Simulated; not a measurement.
## ZrRu (Pm-3m): from the cell to its phonons

Task: relax ZrRu (Pm-3m), then find its harmonic phonons.

Calculated with an electronic-structure code; DFT PBEsol, scalar-relativistic, plane waves, PAW; PAW set soft_1.

This is a report of a sequence of runs, with most program output left out.

## 1. The starting structure

It takes space group Pm-3m (No. 221, cubic). Conventional cell: a = 3.253 Å, b = 3.253 Å, c = 3.253 Å, α = 90.00°, β = 90.00°, γ = 90.00°. Nearest to Zr lie 8 Ru at 2.82 Å. Ru has 8 Zr at 2.82 Å nearest. Farther neighbours are not listed.

As a file:

```cif
data_structure
_symmetry_space_group_name_H-M 'Pm-3m'
_symmetry_Int_Tables_number 221
_cell_length_a 3.2530
_cell_length_b 3.2530
_cell_length_c 3.2530
_cell_angle_alpha 90.000
_cell_angle_beta 90.000
_cell_angle_gamma 90.000
_cell_volume 34.42
loop_
_atom_site_label
_atom_site_type_symbol
_atom_site_symmetry_multiplicity
_atom_site_Wyckoff_symbol
_atom_site_fract_x
_atom_site_fract_y
_atom_site_fract_z
_atom_site_occupancy
Zr1 Zr 1 b 0.50000 0.50000 0.50000 1
Ru1 Ru 1 a 0.00000 0.00000 0.00000 1
```

## 2. Relaxation

The cell and atoms are relaxed, since residual forces and stress would shift the frequencies.

Contents of input.yaml:

```yaml
crystal:
  lattice:
    - [3.253, 0.0, 0.0]
    - [0.0, 3.253, 0.0]
    - [0.0, 0.0, 3.253]
  atoms:
    - { symbol: Zr, position: [0.5, 0.5, 0.5] }
    - { symbol: Ru, position: [0.0, 0.0, 0.0] }
kpoints:
  mp_grid: { grid: [14, 14, 14] }
hamiltonian:
  xc: pbesol
  pseudopotentials: { kind: paw, paw: { folder: soft_1 }, xc_functional: pbe }
scf:
  occupations: { method: gaussian, width: 0.1 }
output:
  forces: true
  stress: true
  eigenvalues: true
  write_density: true
  write_potential: true
  elf: true
  volumetric_format: npy
relax:
  adjacent_minimum: "off"
  f_tol: 0.005
  max_steps: 80
  cell: { stress_tol: 0.05 }
```

Launch:

```bash
dft run input.yaml --threads 4 --pin off --max-ram 10240MiB --backend cpu --events-out ev --progress --plain --runs-dir out
```

The job ended after 6.8 s (4 threads of Arm Neoverse V1, shared host; peak memory 0.46 GiB).

The steps of the relaxation:

```
step  energy less that of the first step (eV)  largest force component (eV/Å)  pressure (GPa)  volume (Å³)
   1                                   0.0000                          0.0000           -3.69        34.42
   2                                   0.0391                          0.0000           10.29        32.21
   3                                  -0.0080                          0.0000           -0.27        33.81
   4                                  -0.0080                          0.0000            0.01        33.76
  5*                                  -0.0077                          0.0000            0.00        33.76
```

Relaxation steps marked * repeat the geometry before them on a plane-wave basis chosen anew for their cell, so energy and pressure can jump there. Relaxation step 2 was tried and not accepted.

Forces are held to the 48 operations that the run works with; a distortion that breaks them can't arise in this run.

```
conventional cell, symmetrised  before  after  change
                         a (Å)   3.253  3.232  -0.6 %
                         b (Å)   3.253  3.232  -0.6 %
                         c (Å)   3.253  3.232  -0.6 %
              volume (Å³/atom)   17.21  16.88  -1.9 %
```

The relaxed structure:

```xyz
2
Lattice="3.2320 0.0000 0.0000 0.0000 3.2320 0.0000 0.0000 0.0000 3.2320" Properties=species:S:1:pos:R:3 pbc="T T T"
Zr    1.6160    1.6160    1.6160
Ru    0.0000    0.0000    0.0000
```

This step gave:

```yaml
pressure: 0.002978 GPa
volume_per_atom: 16.88 Å³
gap_on_the_k_mesh: 0 eV
```

Electrostatic potential energy in the ac plane at fractional y = 0.500, with atoms of Zr within 0.2 Å of it. With pseudopotentials it is smooth inside the atoms' cores, unlike the true potential.

Values in eV, 14 rows by 14 columns, each cell a mean:
```
 21  21  21  20  19  18  17  17  17  18  19  20  21  21
 21  21  20  19  17  14  12  11  12  15  17  19  20  21
 21  20  19  16  12   5   0  -2   1   7  13  17  19  20
 20  19  17  12   2 -11 -19 -22 -19  -8   4  13  17  19
 19  18  14   5 -12 -28 -35 -37 -34 -25  -8   7  15  18
 18  17  11  -2 -22 -37 -42 -43 -41 -34 -19   1  12  17
 18  16  10  -5 -26 -39 -43 -43 -43 -37 -22  -2  11  17
 18  16  11  -3 -23 -37 -42 -43 -42 -35 -19   0  12  17
 19  17  13   3 -15 -30 -37 -39 -37 -28 -11   5  14  18
 20  19  16  11   0 -15 -23 -26 -22 -12   2  12  17  19
 21  20  18  16  11   3  -3  -5  -2   5  12  16  19  20
 21  21  20  18  16  13  11  10  11  14  17  19  20  21
 21  21  21  20  19  17  16  16  17  18  19  20  21  21
 21  21  21  21  20  19  18  18  18  19  20  21  21  21
```
Columns run along a (3.2 Å; values clipped at the 3rd and 97th percentile), rows up along c (3.2 Å). Atoms in or near the plane, at fractional coordinates: Zr at (0.50, 0.50).

ELF in the ac plane at fractional y = 0.500, with atoms of Zr within 0.2 Å of it. It is the smooth field of the valence electrons, not physical close to the nuclei.

Ten even steps from '_' (0.11) to '@' (0.78):
```
==========--::..____..::--========
========--..____________..--======
++====::..______....______..::====
====--..__..--++****++--..__..--==
==--..__..==##@@@@@@@@##==..__..--
--::____--##@@@@@@@@@@@@##--____::
::..____++@@@@%%++++%%@@@@++____..
..____..**@@@@++....++@@@@**..____
..____..**@@@@++....++@@@@**..____
::..____++@@@@%%++++%%@@@@++____..
--::____--##@@@@@@@@@@@@##--____::
==--..__..==##@@@@@@@@##==..__..--
====--..__..--++****++--..__..--==
++====::..______....______..::====
========--..____________..--======
==========--::..____..::--========
======++====--::....::--====++====
```
Columns run along a (3.2 Å), rows up along c (3.2 Å). Atoms in or near the plane, at fractional coordinates: Zr at (0.50, 0.50).

Valence density in the ac plane at fractional y = 0.500, with atoms of Zr within 0.2 Å of it. It is the smooth field of the valence electrons, not physical close to the nuclei.

Values in e/Å³, 14 rows by 14 columns, each cell a mean:
```
0.2 0.2 0.2 0.2 0.2 0.2 0.2 0.2 0.2 0.2 0.2 0.2 0.2 0.2
0.2 0.2 0.2 0.2 0.2 0.3 0.3 0.3 0.3 0.3 0.2 0.2 0.2 0.2
0.2 0.2 0.2 0.3 0.3 0.5 0.7 0.8 0.7 0.5 0.3 0.2 0.2 0.2
0.2 0.2 0.2 0.3 0.6 1.2 1.8 2.0 1.7 1.1 0.6 0.3 0.2 0.2
0.2 0.2 0.3 0.5 1.3 2.5 3.4 3.6 3.3 2.2 1.1 0.5 0.3 0.2
0.2 0.2 0.3 0.8 2.0 3.6 4.2 4.2 4.2 3.3 1.7 0.7 0.3 0.2
0.2 0.2 0.3 0.9 2.3 3.9 4.1 3.9 4.2 3.6 2.0 0.8 0.3 0.2
0.2 0.2 0.3 0.8 2.1 3.7 4.2 4.1 4.2 3.4 1.8 0.7 0.3 0.2
0.2 0.2 0.3 0.6 1.5 2.8 3.7 3.9 3.6 2.5 1.2 0.5 0.3 0.2
0.2 0.2 0.2 0.4 0.7 1.5 2.1 2.3 2.0 1.3 0.6 0.3 0.2 0.2
0.2 0.2 0.2 0.3 0.4 0.6 0.8 0.9 0.8 0.5 0.3 0.3 0.2 0.2
0.2 0.2 0.2 0.2 0.2 0.3 0.3 0.3 0.3 0.3 0.2 0.2 0.2 0.2
0.2 0.2 0.2 0.2 0.2 0.2 0.2 0.2 0.2 0.2 0.2 0.2 0.2 0.2
0.2 0.2 0.2 0.2 0.2 0.2 0.2 0.2 0.2 0.2 0.2 0.2 0.2 0.2
```
Columns run along a (3.2 Å), rows up along c (3.2 Å). Atoms in or near the plane, at fractional coordinates: Zr at (0.50, 0.50).

In this step the volume went from 17.21 to 16.88 Å³/atom.

## 3. Relaxing to small forces for the phonons

Phonons need a cell at rest on their own settings, so the relaxation is repeated with tight tolerances on forces and stress on the k mesh and occupations of the first response run.

Contents of input.yaml:

```yaml
crystal:
  lattice:
    - [3.2320416896, 0.0, 0.0]
    - [0.0, 3.2320416896, 0.0]
    - [0.0, 0.0, 3.2320416896]
  atoms:
    - { symbol: Zr, position: [0.5, 0.5, 0.5] }
    - { symbol: Ru, position: [0.0, 0.0, 0.0] }
kpoints:
  mp_grid: { grid: [16, 16, 16] }
hamiltonian:
  xc: pbesol
  pseudopotentials: { kind: paw, paw: { folder: soft_1 }, xc_functional: pbe }
scf:
  occupations: { method: methfessel_paxton, width: 0.2 }
output:
  forces: true
  stress: true
  eigenvalues: true
relax:
  adjacent_minimum: "off"
  f_tol: 0.001
  max_steps: 60
  cell: { stress_tol: 0.01 }
```

Wall time 6.6 s (4 threads); peak memory 0.48 GiB.

Little changed from the start: no atom moved by 0.005 Å and no cell edge by 0.1 %.

Numbers from this step:

- pressure: -1.82e-4 GPa

The forces vanish by symmetry and the pressure is 0.000 GPa, within the tolerances set. The cell now holds 16.88 Å³/atom.

## 4. Modes at Γ

The zone centre comes first: it holds the modes that light can see, as far as symmetry allows. No field response is asked, since the mesh shows no gap.

input.yaml, the sections that differ from step 3:

```yaml
crystal:
  lattice:
    - [3.2319510486, 0.0, 0.0]
    - [0.0, 3.2319510486, 0.0]
    - [0.0, 0.0, 3.2319510486]
  atoms:
    - { symbol: Zr, position: [0.5, 0.5, 0.5] }
    - { symbol: Ru, position: [0.0, 0.0, 0.0] }
output:
  eigenvalues: true
phonons:
  method: dfpt
# kpoints, hamiltonian, scf: as in step 3
# relax: removed
```

The job ended after 20 s (4 threads; peak memory 1 GiB; 73 s of CPU time).

This step gave:

```yaml
sum_rule_residual_before_enforcement: 1.18e-4 eV/Å²
point_group: m-3m
highest_optical_mode_at_the_zone_centre_no_lo_to_term: 191 cm⁻¹
lowest_optical_zone_centre_mode: 191 cm⁻¹
```

Patterns of degenerate modes are one choice out of their space. Modes at Γ, with each element's share of the kinetic energy:

```
mode  frequency (cm⁻¹)  symmetry  Zr %  Ru %
   1               0.0  acoustic    47    53
   2               0.0  acoustic    47    53
   3               0.0  acoustic    47    53
   4             191.0       T1u    53    47
   5             191.0       T1u    53    47
   6             191.0       T1u    53    47
```

Displacements in mode 4 (191.0 cm⁻¹), the largest set to 1:
```
Zr1  0.00  0.00  1.00
Ru2  0.00  0.00 -0.90
```

Before it was imposed, the acoustic sum rule was missed by 1.2e-4 eV/Å². Small misses are needed for a sound result but don't prove that mesh and cutoff are converged. The lowest optical mode is real, 191 cm⁻¹.

## 5. Response at finite wavevector

Stability and thermal properties need the whole zone. Linear response on a 4×4×4 q mesh gives force constants as far as a supercell of that size would.

Edit input.yaml of step 4 so:

```diff
@@ -19 +19,8 @@
   method: dfpt
+  qmesh: [4, 4, 4]
+  temperatures: { t_max: 1000, t_step: 50 }
+  qpath:
+    path:
+      - [[0.0, 0.0, 0.0], [0.0, 0.5, 0.0], [0.5, 0.5, 0.0], [0.0, 0.0, 0.0], [0.5, 0.5, 0.5], [0.0, 0.5, 0.0]]
+      - [[0.5, 0.5, 0.5], [0.5, 0.5, 0.0]]
+    npoints: 10
```

The job ended after 10 min (4 threads; peak memory 3.4 GiB).

Numbers from this step:

| Quantity | Value |
| --- | --- |
| sum-rule residual before enforcement | 1.37e-4 eV/Å² |
| lowest frequency on the path | 0 cm⁻¹ |
| highest frequency on the path or at a solved wavevector | 278.8 cm⁻¹ |
| mean frequency | 172.3 cm⁻¹ |
| Debye temperature (second moment) | 330 K |
| logarithmic mean frequency | 165.7 cm⁻¹ |
| lowest mode on the q mesh (acoustic modes at Γ apart) | 68.14 cm⁻¹ |
| zero-point energy per atom | 32.04 meV |
| heat capacity at 300 K | 23.50 J/(mol atoms K) |
| vibrational entropy at 300 K | 31.41 J/(mol atoms K) |

Frequencies (cm⁻¹) solved at each irreducible wavevector; negative means imaginary. Frequencies by wavevector, by row:

```
q in reciprocal lattice units  star  mode 1  mode 2  mode 3  mode 4  mode 5  mode 6
                        0 0 0     1       0       0       0     191     191     191
                     0 0 0.25     6    68.1    68.1   137.7   179.7   179.7   229.7
                     0 0 -0.5     3   111.5   111.5   156.9   156.9   187.2   278.8
                  0 0.25 0.25    12    95.5   113.1   166.2   173.1   210.1   210.7
                  0 0.25 -0.5    12     127   153.1   156.7   163.6   200.8   250.1
                  0 -0.5 -0.5     3   137.6   149.4     170     170   228.5   228.5
               0.25 0.25 0.25     8     134     134   178.2   201.9   202.9   202.9
               0.25 0.25 -0.5    12   157.3   167.6   168.2   171.4   202.7   234.1
               0.25 -0.5 -0.5     6   173.9   176.2   176.2   178.4   225.1   225.1
               -0.5 -0.5 -0.5     1   191.6   191.6   191.6   217.1   217.1   217.1
```

Interpolated from a 4×4×4 q mesh. The phonon branches at the labelled points (cm⁻¹):

```
    point  branch 1  branch 2  branch 3  branch 4  branch 5  branch 6
        Γ         0         0         0       191       191       191
  halfway        68        68       138       180       180       230
        X       112       112       157       157       187       279
  halfway       127       153       157       164       201       250
        M       138       149       170       170       228       228
  halfway        96       113       166       173       210       211
        Γ         0         0         0       191       191       191
  halfway       134       134       178       202       203       203
        R       192       192       192       217       217       217
  halfway       157       168       168       171       203       234
        X       112       112       157       157       187       279
jump to R       192       192       192       217       217       217
  halfway       174       176       176       178       225       225
        M       138       149       170       170       228       228
```

Tetrahedra on a 20×20×20 mesh, mean over bins of 5 cm-1. Interpolated from a 4×4×4 q mesh. Phonon density of states against wavenumber; read off at these points:

```
wavenumber (cm⁻¹)  phonon density of states (1/cm⁻¹/cell)
                2                                  1.0e-5
                8                                  4.0e-5
               18                                  2.8e-4
               22                                  4.8e-4
               32                                 0.00108
               38                                 0.00145
               48                                 0.00231
               52                                 0.00282
               62                                 0.00402
               68                                 0.00471
               78                                 0.00637
               82                                 0.00735
               92                                  0.0098
               98                                  0.0114
              108                                  0.0159
              112                                  0.0201
              122                                  0.0235
              128                                  0.0250
              138                                  0.0279
              142                                  0.0251
              152                                  0.0329
              158                                  0.0509
              168                                  0.0855
              172                                  0.0939
              182                                  0.0508
              188                                  0.0490
              198                                  0.0328
              202                                  0.0312
              212                                  0.0338
              218                                  0.0411
              222                                  0.0459
              228                                  0.0416
              232                                  0.0228
              242                                  0.0122
              248                                 0.00974
              258                                 0.00632
              262                                 0.00495
              272                                 0.00247
              278                                  6.9e-4
```

Phonopy on the run's constants, 17x17x17 mesh, Gaussian sigma 2.2 cm-1. Interpolated from a 4×4×4 q mesh. Table of partial phonon density of states by wavenumber; read off at these points; values in 1/cm⁻¹/cell:

```
wavenumber (cm⁻¹)       Ru       Zr
            -10.0        0        0
              0.0   5.8e-5   4.8e-5
             10.0   7.4e-6   7.4e-6
             20.0   1.7e-4   1.6e-4
             30.0   5.2e-4   4.8e-4
             40.0   9.1e-4   8.2e-4
             50.0  0.00124  0.00119
             60.0  0.00143  0.00138
             70.0  0.00315  0.00310
             80.0  0.00339  0.00349
             90.0  0.00284  0.00333
            100.0  0.00443  0.00598
            110.0  0.00691   0.0117
            120.0  0.00872   0.0157
            130.0  0.00937   0.0176
            140.0   0.0116   0.0175
            150.0   0.0164   0.0123
            160.0   0.0541   0.0131
            170.0   0.0733   0.0178
            173.0   0.0768   0.0179
            180.0   0.0488   0.0166
            190.0   0.0259   0.0215
            200.0   0.0121   0.0202
            210.0  0.00791   0.0234
            220.0  0.00688   0.0362
            223.1  0.00707   0.0388
            230.0  0.00387   0.0272
            240.0   9.9e-4   0.0128
            250.0   3.8e-4   0.0088
            260.0   1.2e-4  0.00526
            270.0   4.3e-5  0.00369
            280.0        0   3.6e-4
            290.0        0        0
```

Second derivatives of the energy by pair, one row for each kind of neighbour of each atom listed. Each entry sums the pair over the periodic images of the supercell that the q mesh stands for, and in a polar crystal it holds the long-range dipole part too. Force constants by pair, by row:

```
atom  neighbour  distance (Å)  third of the trace (eV/Å²)  along the pair's line (eV/Å²)
 Zr1     itself             0                       11.73                              –
 Zr1         Ru         2.799                     -0.8769                         -1.751
 Zr1         Zr         3.232                     -0.6581                         -3.185
 Zr1         Zr         4.571                     -0.0591                        -0.5593
 Zr1         Ru          5.36                      0.0227                         0.0171
 Zr1         Zr         5.598                      -0.089                        -0.1839
 Zr1         Zr         6.464                      0.0306                         0.1632
 Zr1         Ru         7.044                     -0.0019                        -0.0015
 Zr1         Zr         7.227                      -0.009                         0.0076
 Ru2     itself             0                       10.43                              –
 Ru2         Zr         2.799                     -0.8769                         -1.751
 Ru2         Ru         3.232                     -0.4931                         -1.079
 Ru2         Ru         4.571                     -0.0552                         -0.209
 Ru2         Zr          5.36                      0.0227                         0.0171
 Ru2         Ru         5.598                     -0.0801                        -0.2049
 Ru2         Ru         6.464                       0.016                        -0.0217
 Ru2         Zr         7.044                     -0.0019                        -0.0015
 Ru2         Ru         7.227                    -6.00e-4                          0.001
```

[end of part 1 of 2]

[Logs are printed without paths, hosts, clocks, repeated set-up lines and the standing remarks that a program may print on its own settings, such as how far it seeks lower states.]

[Hosts, paths, dates, database ids (printed as entryN), source tags and the programs' standing remarks are cut or masked in the printed files.]
